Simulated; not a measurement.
# Bands by layer and vacuum level of monolayer T-PtSe2, strain +3 %

Wanted: the bands by layer, the work function or ionisation potential, and valence spectra of monolayer T-PtSe2, strain +3 %. Spin–orbit coupling is left out of the bands unless a step names it.

Calculated with an electronic-structure code; DFT, PBEsol, plane-wave PAW, scalar-relativistic; PAW set soft_1.

This is a report of a sequence of runs, with most program output left out.

The database entry behind the starting cell has ideal inner coordinates that were not refined, so it need not match the best structure at ambient conditions.

## 1. The starting structure

It takes space group P-3m1 (No. 164, trigonal). Conventional cell: a = 3.724 Å, b = 3.724 Å, c = 5.062 Å, α = 90.00°, β = 90.00°, γ = 120.00°. Nearest to Pt lie 6 Se at 2.49 Å. Se has 3 Pt at 2.49 Å nearest. Farther neighbours and most contacts between anions are not listed.

## 2. The crystal that the slab is cut from

The crystal itself, as given and without relaxation, is the reference for what the surface changes.

Input file input.yaml:

```yaml
crystal:
  lattice:
    - [3.724, 0.0, 0.0]
    - [-1.862, 3.2250786037, 0.0]
    - [0.0, 0.0, 5.062]
  atoms:
    - { symbol: Pt, position: [0.0, 0.0, 0.0] }
    - { symbol: Se, position: [0.6666666667, 0.3333333333, 0.75] }
    - { symbol: Se, position: [0.3333333333, 0.6666666667, 0.25] }
kpoints:
  mp_grid: { grid: [12, 12, 6] }
scf:
  occupations: { method: fermi_dirac, width: 0.02 }
  n_extra_bands: 12
hamiltonian:
  xc: pbesol
  pseudopotentials: { kind: paw, paw: { folder: soft_1 }, xc_functional: pbe }
output:
  forces: true
  stress: true
  dos:
    projected: true
    de: 0.05
    e_range: [-30, 12]
    nscf_kmesh: { grid: [12, 12, 8] }
```

Started as:

```
$ dft run input.yaml --threads 4 --pin off --max-ram 11264MiB --backend cpu --events-out ev --progress --plain --runs-dir out
```

Wall time 4.1 s (4 threads of Intel Xeon Platinum 8375C at 2.90GHz (Ice Lake), shared host); peak memory 0.55 GiB; 15 s of CPU time.

This step gave:

| Property | Result |
| --- | --- |
| free energy | -23235.0327 eV |
| energy at zero smearing | -23235.0321 eV |
| smearing term TS | 0.001242 eV |
| Fermi energy | 12.89 eV |
| symmetry operations | 12 |
| pressure | 2.128 GPa |
| zero of energy | Fermi level |
| share of occupied states in no projected shell | 0.0092 of the occupied states in the window |
| DOS at the Fermi level | 0.2838 states/eV/cell |

The DOS has structure finer than the step of the table below, so its rows give means over 1 eV, whole bins alone (the curve runs from -17.2 to 12.0 eV). Peaks (eV: height): total -13.6: 5.20, -6.2: 5.12, -4.5: 4.76, -3.5: 7.01; Se 4p -6.2: 2.19, -5.7: 2.01, -1.9: 2.13, 1.5: 2.23; Pt 5d -6.2: 2.78, -4.5: 2.92, -3.5: 5.56, 1.5: 0.846; Pt 6s -7.0: 0.338, -5.7: 0.207, -3.4: 0.338, 4.6: 0.789; Se 4s -13.6: 4.59.

* holds the states left over by the projection beside any projected weight of its own. Table of DOS by E, zero at the Fermi level; means over each step; values in states/eV/cell:

```tsv
E (eV)	total	Se 4p	Pt 5d	Pt 6s	Se 4s	Pt 6p*	Se 3d
-16	0.0516	0.00100	2.6e-4	0.0168	0.0335	2.0e-5	8.5e-7
-15	0.718	0.0356	0.00880	0.160	0.511	0.00122	5.0e-5
-14	2.66	0.0753	0.202	0.0881	2.29	0.00575	1.9e-4
-13	0.567	0.00867	0.0463	0.00167	0.508	9.4e-4	3.3e-5
-12	0	0	0	0	0	0	0
-11	0	0	0	0	0	0	0
-10	0	0	0	0	0	0	0
-9	0	0	0	0	0	0	0
-8	0.0826	0.0484	0.0189	0.0132	0.00161	5.0e-4	2.6e-5
-7	1.99	1.10	0.636	0.184	0.0477	0.0146	6.7e-4
-6	3.76	1.68	1.84	0.1000	0.101	0.0302	0.00173
-5	2.71	1.04	1.48	0.0612	0.0995	0.0295	0.00117
-4	2.47	0.607	1.75	0.0425	0.0379	0.0249	0.00105
-3	3.11	1.20	1.71	0.0949	0.0676	0.0441	9.6e-4
-2	2.56	1.64	0.797	0.0172	0.0449	0.0548	4.7e-4
-1	1.13	0.874	0.202	0.00666	0.0203	0.0303	1.8e-4
0	0.753	0.471	0.219	0.00426	0.0367	0.0216	2.6e-4
1	2.16	1.38	0.621	0.0174	0.0571	0.0857	8.3e-4
2	1.28	0.885	0.331	0.00633	0.0171	0.0388	3.6e-4
3	4.0e-5	0	0	0	0	3.9e-5	0
4	0.576	0.133	0.0114	0.190	0.0137	0.228	1.7e-4
5	1.68	0.336	0.0258	0.464	0.0462	0.808	3.3e-4
6	1.31	0.114	0.0116	0.195	0.0256	0.964	1.4e-4
7	1.46	0.0398	0.00802	0.0621	0.00779	1.35	7.6e-5
8	2.23	0.0548	0.0105	0.0583	0.00717	2.10	8.2e-5
9	2.04	0.0570	0.00871	0.0683	0.00513	1.90	9.6e-5
10	2.21	0.0423	0.00904	0.0556	0.00373	2.10	9.1e-5
11	1.68	0.0163	0.00610	0.0237	0.00169	1.63	4.8e-5
```

This run's widths, added to any smearing of the DOS itself: Gaussian 0.2 eV, Lorentzian 0.05 eV. Table of intensity by binding energy, zero at the Fermi level; values in % of the maximum within 13 eV:

```tsv
binding energy (eV)	21.2 eV	150 eV	1486.7 eV	2150 eV	8047.8 eV
-1	0.132	0.164	0.112	0.109	0.106
0	1.70	2.36	1.22	1.14	1.04
1	11.1	14.6	8.24	7.75	7.18
2	40.8	50.3	32.9	31.6	29.8
3	34.2	39.8	30.3	29.6	28.9
4	20.1	20.9	19.3	19.2	18.9
5	44.3	50.6	41.2	40.5	40.3
6	59.1	66.2	54.1	53.2	52.2
7	30.2	39.0	25.3	24.4	24.9
8	0.495	0.632	0.440	0.429	0.439
9	0.163	0.230	0.159	0.157	0.167
10	0.0914	0.168	0.105	0.104	0.122
11	0.0602	0.183	0.0968	0.0971	0.131
12	-	0.341	0.148	0.151	0.237
13	-	9.73	3.53	3.65	6.58
14	-	75.1	28.3	29.2	51.6
15	-	18.6	6.58	6.83	13.1
16	-	0.431	0.164	0.170	0.306
17	-	0.131	0.0551	0.0563	0.0922
```

Maxima picked by a test of local sharpness, so broad peaks and shoulders can be missing; peaks within 0.45 eV of a curve's cut are left out. Valence peaks, by row:

```tsv
photon energy (eV)	binding energy (eV)	height (% of the maximum within 13 eV)	main shell	its share (%)
21.2	6.85	40.08	Pt 5d	52.72
21.2	6.25	72.31	Pt 5d	68.07
21.2	4.6	71.29	Pt 5d	75.52
21.2	3.5	100	Pt 5d	87.55
21.2	2.6	41.19	Pt 5d	58.9
21.2	2	41.24	Se 4p	54.05
150	13.7	127	Se 4s	93.09
150	6.85	49.35	Se 4p	55.05
150	6.25	79.45	Pt 5d	54.24
150	5.8	66.48	Pt 5d	45.5
150	4.6	78.4	Pt 5d	60.12
150	3.45	100	Pt 5d	75.78
150	2.6	47.12	Se 4p	51.59
150	1.95	51.05	Se 4p	64
1487	13.7	48.4	Se 4s	81.66
1487	6.8	34.36	Pt 5d	66.2
1487	6.25	65.45	Pt 5d	78.39
1487	4.6	68.07	Pt 5d	82.44
1487	3.5	100	Pt 5d	91.26
1487	2.6	35.51	Pt 5d	71.22
1487	2	33.25	Pt 5d	59.19
2150	13.7	49.9	Se 4s	82.2
2150	6.8	33.36	Pt 5d	68.77
2150	6.25	64.28	Pt 5d	80.49
2150	4.55	67.42	Pt 5d	84.73
2150	3.5	100	Pt 5d	92.03
2150	2.6	34.55	Pt 5d	73.8
2150	2	31.88	Pt 5d	62.26
8048	13.7	87.22	Se 4s	89.73
8048	6.85	32.92	Pt 5d	66.8
8048	6.25	62.33	Pt 5d	82.21
8048	4.6	67	Pt 5d	83.64
8048	3.5	100	Pt 5d	91.13
8048	2.6	33.08	Pt 5d	76.34
8048	2	30.1	Pt 5d	65.29
```

The spectra weight each projected shell by its atomic cross section (Dirac–Hartree–Slater) and angular factor, for unpolarised light with the analyser at 54.7° from the beam. Broadening, on top of any smearing of the DOS itself: a Gaussian of 0.2 eV and a Lorentzian of 0.05 eV plus 0 times the binding energy (full widths), Fermi edge at 300 K. Curves are cut 10 eV under the photon energy, above any shell that the free atom's threshold puts out of reach, or at the lower edge of the window: 11.2 eV at 21.2 eV, 17.2 eV at 150 eV, 17.2 eV at 1486.7 eV, 17.2 eV at 2150 eV and 17.2 eV at 8047.8 eV. Dipole terms alone, which is rough above 3 keV; no background, satellites or final-state effects.

Share of each shell in the spectrum's area (%), by photon energy:

```tsv
shell	21.2 eV	150 eV	1486.7 eV	2150 eV	8047.8 eV
Pt 6s	0.1	0.9	0.7	0.8	2.2
Pt 5d	64.1	37.0	65.5	66.8	59.8
Se 4s	0.0	27.9	13.8	14.5	25.1
Se 4p	35.7	33.4	19.9	17.7	12.7
```

Cross sections used, in Mb an electron:

```tsv
shell	21.2 eV	150 eV	1486.7 eV	2150 eV	8047.8 eV
Pt 6s	0.067	0.0059	2.6e-4	1.5e-4	1.4e-5
Pt 5d	3.6	0.023	0.0022	0.0011	3.4e-5
Se 4s	-	0.040	0.0011	5.4e-4	3.3e-5
Se 4p	2.0	0.021	6.9e-4	2.9e-4	7.5e-6
```

The DOS rests on a finite mesh, so a small value at the Fermi level is uncertain. At the Fermi level the DOS is 0.28 states/eV a cell, and on the broadened curves Se 4p holds 70 % of the total there.

## 3. Relaxation

System of this step: PtSe2. The cell holds 3 atoms: 2 Se and 1 Pt. Its edges and angles: a = 3.836 Å, b = 3.836 Å, c = 17.531 Å, α = 90.0°, β = 90.0°, γ = 120.0°. It derives from PtSe2. How the cell was made: sheets cut from a layered crystal; 1 sheet; biaxial strain (%): 3. Regions: L1, 1 atom (1 Se); L2, 1 atom (1 Pt); L3, 1 atom (1 Se). Vacuum lies along c.

Levels and vacuum steps follow bond lengths, so the atoms are relaxed first. A dispersion term is on.

Input file input.yaml:

```yaml
crystal:
  lattice:
    - [3.83572, 0.0, 0.0]
    - [-1.91786, 3.3218309621, 0.0]
    - [0.0, 0.0, 17.531]
  atoms:
    - { symbol: Se, position: [0.333333333, 0.666666667, 0.572186413] }
    - { symbol: Pt, position: [0.0, 0.0, 0.5] }
    - { symbol: Se, position: [0.666666667, 0.333333333, 0.427813587] }
kpoints:
  mp_grid: { grid: [6, 6, 1] }
scf:
  occupations: { method: fermi_dirac, width: 0.02 }
  n_extra_bands: 8
hamiltonian:
  xc: pbesol
  pseudopotentials: { kind: paw, paw: { folder: soft_1 }, xc_functional: pbe }
  dispersion: d3bj
output:
  forces: true
  write_potential: true
  volumetric_format: []
relax:
  f_tol: 0.03
  max_steps: 45
```

The job ended after 2.1 s (4 threads; peak memory 0.59 GiB; 6.9 s of CPU time).

Relaxation path:

```tsv
step	energy less that of the first step (eV)	largest force component (eV/Å)
1	0.0000	0.5482
2	0.0228	0.7730
3	-0.0285	0.0237
```

Relaxation step 2 was tried and not accepted.

The run keeps the 12 symmetry operations that it works with, so distortions that break them were not tested.

The atoms that moved most (Å):

```tsv
atom	dx	dy	dz	length
Se1	0.000	0.000	-0.054	0.054
Se3	0.000	0.000	0.054	0.054
```

Final coordinates:

```xyz
3
Lattice="3.8357 0.0000 0.0000 -1.9179 3.3218 0.0000 0.0000 0.0000 17.5310" Properties=species:S:1:pos:R:3
Se    0.0000    2.2146    9.9773
Pt    0.0000    0.0000    8.7655
Se    1.9179    1.1073    7.5537
```

Numbers from this step:

* free energy: -23235.4924 eV
* Fermi energy: -0.1469 eV
* gap on the k-mesh: 1.493 eV
* ionisation potential, upper face: 5.667 eV
* upper vacuum level less the lowest empty level (Kohn–Sham affinity): 4.174 eV
* ionisation potential, lower face: 5.667 eV

The relaxation ends 9.5 meV an atom lower, with a largest force component of 0.024 eV/Å.

## 4. Layer-resolved bands, DOS and potential

The main run: bands along the zone's path, the projected DOS and the planar potential.

Input file input.yaml:

```yaml
crystal:
  lattice:
    - [3.8357200002, 0.0, 0.0]
    - [-1.9178600001, 3.321830962, 0.0]
    - [0.0, 0.0, 17.531]
  atoms:
    - { symbol: Se, position: [0.3333333333, 0.6666666667, 0.5691243414] }
    - { symbol: Pt, position: [0.0, 0.0, 0.5] }
    - { symbol: Se, position: [0.6666666667, 0.3333333333, 0.4308756586] }
kpoints:
  mp_grid: { grid: [12, 12, 1] }
scf:
  occupations: { method: fermi_dirac, width: 0.02 }
  n_extra_bands: 8
hamiltonian:
  xc: pbesol
  pseudopotentials: { kind: paw, paw: { folder: soft_1 }, xc_functional: pbe }
output:
  forces: true
  write_potential: true
  volumetric_format: []
  dos:
    projected: true
    de: 0.05
    e_range: [-30, 12]
    method: { smearing: { sigma: 0.12, scheme: gaussian } }
  eigenstates:
    kpoints:
      - [0.33333333, 0.33333333, 0.0]
      - [0.31666667, 0.31666667, 0.0]
      - [0.3, 0.3, 0.0]
      - [0.28333333, 0.28333333, 0.0]
      - [0.26666667, 0.26666667, 0.0]
      - [0.25, 0.25, 0.0]
      # [... 40 more points ...]
      - [0.36666667, 0.26666667, 0.0]
      - [0.35, 0.3, 0.0]
    e_range: [-8.0, 6.0]
    unfold:
      supercell_matrix: [[1, 0, 0], [0, 1, 0], [0, 0, 1]]
      layers:
        axis: 3
        edges: [0.202708, 0.402355, 0.465775, 0.534225, 0.597645, 0.797292]
```

Run time: 4 s. Hardware: 4 threads; peak memory 0.66 GiB; 15 s of CPU time.

Numbers from this step:

```yaml
free_energy: -23234.8318 eV
fermi_energy: -0.2886 eV
gap_on_the_k_mesh: 1.134 eV
zero_of_energy: valence-band maximum
ionisation_potential_upper_face: 5.616 eV
upper_vacuum_level_less_the_lowest_empty_level_kohn_sham_affinity: 4.505 eV
ionisation_potential_lower_face: 5.616 eV
gap_on_the_path: 1.111 eV
```

A(k,E), total over k along the path and E. Zero: valence-band maximum.

Ten even steps from '_' (0.02 eV⁻¹) to '@' (4.40 eV⁻¹), each cell a mean:
```
__________________--::------::--....--::::......::--..______
____________________..------::__________..::::::..__________
____________________________________________________________
____________________________________________________________
__________________..--******----::....::::------::__________
....::::::__..::------______--::..::......::----==**++--..__
**++====++****==--::__________::::__..----..________..==++**
________________________________..--::______________________
____________________________________________________________
________::------++##**++++++**##++----::____________________
__..--::..__--**++--==++**++==--++**==::--::________________
**++::..--**--______..------::______::**--..------**********
..::--++--______..--::______..--..____..==**==----..____....
----==----------::______________..--------==##@@%%****++==--
::::....________..--**********==::::..::------::----..::::::
********++++++****--..______..::====----------::::==********
____....::::....__________________..::::..::==++++====..____
::--======--====----::::....::----====++++==------::::====::
++==--==******************************==....______....::--++
::----::__________..::::--::::....____..--::______..::----::
__________________________________________..::----::..______
____________________________________________________________
```
Columns: k along the path (Å⁻¹) from 0 to 2.58; rows upwards: E (eV) from -7.12 to 5.17.

A(k,E), top over k along the path and E. Zero: valence-band maximum.

Ten even steps from '_' (0.00 eV⁻¹) to '@' (0.46 eV⁻¹), each cell a mean:
```
________________..%%##********@@--::====--::::::--==::______
____________________--%%%%%%++..________::------::__________
____________________________________________________________
____________________________________________________________
__________________..::++++++--::......::::::----::__________
..::::::::__..::----::______::............::======****--::..
##**++==++****--::::__________::::__..----::________..==**##
________________________________..----______________________
______________..____________________________________________
________--==++**%%@@##++====##@@%%**++--____________________
__..----..__--++==--++%%%%%%**--====----++--________________
++==::..--++::______..------..______::--..::++****####****++
....--==::________....______..::..______::--::::::..____....
::::..________....________________..........::::......::::::
________________________________________________....________
++++++==----::....________________......::::::::::--++++++++
________....________________________........--====--::______
__........::--====----::::::----==----::::..__________....__
::......----::::::::::------::::::::::..________________..::
........________________________________....________........
____________________________________________........________
____________________________________________________________
```
Columns: k along the path (Å⁻¹) from 0 to 2.58; rows upwards: E (eV) from -7.12 to 5.17.

A(k,E), middle over k along the path and E. Zero: valence-band maximum.

Values in eV⁻¹, 12 rows by 16 columns, each cell a mean:
```
0.01 0.01 0.01 0.01 0.03 0.13 0.27 0.20 0.07 0.13 0.22 0.22 0.23 0.22 0.03 0.01
0.01 0.01 0.01 0.01 0.01 0.02 0.05 0.03 0.02 0.01 0.02 0.02 0.03 0.02 0.01 0.01
0.04 0.05 0.04 0.03 0.17 0.45 0.62 0.56 0.31 0.26 0.27 0.30 0.40 0.31 0.07 0.04
0.65 0.62 0.64 0.62 0.46 0.18 0.03 0.08 0.33 0.31 0.42 0.40 0.33 0.39 0.63 0.65
0.03 0.04 0.05 0.10 0.10 0.05 0.03 0.04 0.07 0.17 0.05 0.02 0.02 0.02 0.03 0.03
0.18 0.38 0.31 0.57 0.83 0.68 0.56 0.61 0.77 0.76 0.33 0.17 0.04 0.05 0.11 0.13
0.90 0.64 0.75 0.42 0.11 0.25 0.27 0.26 0.18 0.18 0.75 0.66 0.45 0.67 0.77 0.93
0.68 0.82 0.73 0.59 0.39 0.41 0.81 0.62 0.32 0.45 0.56 1.28 1.86 1.43 0.97 0.69
1.18 0.97 0.74 0.77 0.92 0.82 0.45 0.64 0.93 0.85 0.86 0.62 0.65 0.91 1.02 1.19
0.66 0.75 0.85 0.83 0.61 0.49 0.44 0.46 0.53 0.75 0.87 0.80 0.58 0.52 0.71 0.67
0.40 0.40 0.45 0.62 0.93 1.08 1.10 1.10 1.03 0.74 0.48 0.34 0.15 0.22 0.37 0.40
0.02 0.02 0.02 0.02 0.03 0.03 0.03 0.03 0.03 0.02 0.02 0.09 0.24 0.17 0.05 0.02
```
Columns: k along the path (Å⁻¹) from 0 to 2.58; rows upwards: E (eV) from -7.12 to 5.17.

Peaks of A(k,E) at the labelled points: for each region the eleven nearest the zero at most, each over 6 % of that point's highest, and the highest may be left out; weight and spread sum the levels within three half widths or 0.3 eV, so near peaks share levels. Peaks of the spectral function, the first 40 of 75 rows:

```tsv
point	weight on	E (eV)	A (1/eV)	weight near the peak	rms spread of levels (eV)
K	total	-5.56	4.111	1	0
K	total	-5	8.023	2	0
K	total	-3.54	8.009	2	0
K	total	-2.7	4.167	1	0
K	total	-2.14	4.148	1	0
K	total	-1.2	8.011	2	0
K	total	1.68	7.949	2	0
K	top	-5.56	0.169	0.041	0
K	top	-5	0.312	0.077	0
K	top	-3.54	0.671	0.169	0
K	top	-2.7	0.063	0.012	0
K	top	-2.14	0.407	0.1	0
K	top	-1.2	0.732	0.183	0
K	top	1.68	0.982	0.247	0
K	middle	-5.56	1.332	0.32	0
K	middle	-5	3.164	0.789	0
K	middle	-3.54	5.187	1.3	0
K	middle	-2.7	2.373	0.579	0
K	middle	-2.14	0.423	0.081	0
K	middle	-1.2	4.519	1.132	0
K	middle	1.68	2.963	0.745	0
Γ	total	-5.46	8.07	2	0
Γ	total	-4.96	4.191	1	0
Γ	total	-2.98	7.993	2	0
Γ	total	-1.16	4.159	1	0
Γ	total	-0.6	4.937	3	0.108
Γ	total	-0.38	8.362	3	0.108
Γ	total	2.76	7.949	2	0
Γ	total	4.34	4.086	1	0
Γ	total	5.04	4.204	1	0
Γ	top	-5.46	0.116	0.025	0
Γ	top	-4.96	0.562	0.141	0
Γ	top	-1.16	0.441	0.105	0
Γ	top	-0.6	0.935	0.362	0.112
Γ	top	-0.38	0.677	0.362	0.112
Γ	top	2.76	0.642	0.161	0
Γ	top	4.34	1.109	0.275	0
Γ	top	5.04	0.718	0.168	0
Γ	middle	-5.46	5.046	1.255	0
Γ	middle	-4.96	1.925	0.45	0
```

[end of part 1 of 2]

[Logs are printed without paths, hosts, clocks, repeated set-up lines and the standing remarks that a program may print on its own settings, such as how far it seeks lower states.]

[Hosts, paths, dates, database ids (printed as entryN), source tags and the programs' standing remarks are cut or masked in the printed files.]

[Maps of the electrostatic potential energy from the program leave out the sawtooth potential of an applied field or a dipole correction, so their vacuum need not be flat; work functions include it.]
